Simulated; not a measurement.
## Be (P6_3/mmc, 2 atoms in the cell): heat capacity C_V against temperature, fitted and tested on a withheld row

System: Be (P6_3/mmc, 2 atoms in the cell), 2 Be in the cell. Cell as run: a = 2.228, b = 2.228, c = 3.511 Å, angles 90.0, 90.0, 120.0°, 2 atoms. From the study “Be (P6_3/mmc, 2 atoms in the cell): phonons and vibrational spectra”.

Method: DFT LDA, scalar-relativistic, plane waves, PAW; PAW set soft_1. Settings shared by all rows: cutoff 420 eV, 24×24×12 k-mesh, 6×6×4 q-mesh, Methfessel-Paxton occupations, smearing width 0.2 eV, PAW set soft 1. These are harmonic frequencies at zero temperature: anharmonic shifts, linewidths and thermal expansion are left out.

Harmonic thermodynamic functions per atom, from the density of states. Interpolated from a 6×6×4 q mesh.

The table, with one value held back:

```csv
temperature (K),heat capacity C_V (J/mol-atom/K)
0,0.00
50,0.11
100,1.52
200,9.12
300,15.22
400,18.68
500,20.65
600,21.85
700,?
800,23.13
900,23.50
1000,23.76
```

**Question.** Choose a law, fit it, and give the withheld heat capacity C_V (temperature = 700 K).

**Law.** At high temperature the harmonic heat capacity approaches 3R as C_V = 3R (1 − Θ²/20T²), a straight line in 1/T², with Θ the second-moment Debye temperature. Only rows above 0.85 × 3R are used. In symbols, C_V = c0 + c1 (10⁴/T²), with heat capacity C_V in J/mol-atom/K.

**Fit.** Least squares on 4 rows: the means are 0.0164372 for 10⁴/T² and 23.06 for the value; the sums about the means are Sxx = 1.8745e-4 and Sxy = -0.0200854. So c1 = Sxy/Sxx = -107.151 and c0 = 23.06 − c1 × 0.0164372 = 24.8213.

| temperature (K) | 10⁴/T² | computed | fit | computed − fit |
| --- | --- | --- | --- | --- |
| 600 | 0.027778 | 21.85 | 21.845 | 0.005 |
| 800 | 0.015625 | 23.13 | 23.147 | -0.017 |
| 900 | 0.012346 | 23.50 | 23.498 | 0.002 |
| 1000 | 0.01 | 23.76 | 23.750 | 0.010 |

The intercept, 24.82, stands against 3R = 24.94 J/(mol K). From the slope, Θ = √(−20 × 10⁴ c1 / c0) = 929 K. The 1/T⁴ term that the line leaves out flattens the slope, so this Θ is somewhat low.

**Prediction.** At temperature = 700 K, 10⁴/T² = 0.020408, so the law predicts 22.635 J/mol-atom/K. The computed value is 22.61 J/mol-atom/K, 0.025 below the prediction (0.1 % of it). The row lies between fitted rows, so this is an interpolation. The miss is 2.4 times the rms residual of the fit, 0.010.

The run (DFPT phonons, LDA, Be, 2 atoms, k-mesh 24×24×12, cutoff 420 eV, q-mesh 6×6×4) took 3.2 min on 4 threads of Arm Neoverse V1, shared host.

[Logs are printed without paths, hosts, clocks, repeated set-up lines and the standing remarks that a program may print on its own settings, such as how far it seeks lower states.]

[Hosts, paths, dates, database ids (printed as entryN), source tags and the programs' standing remarks are cut or masked in the printed files.]
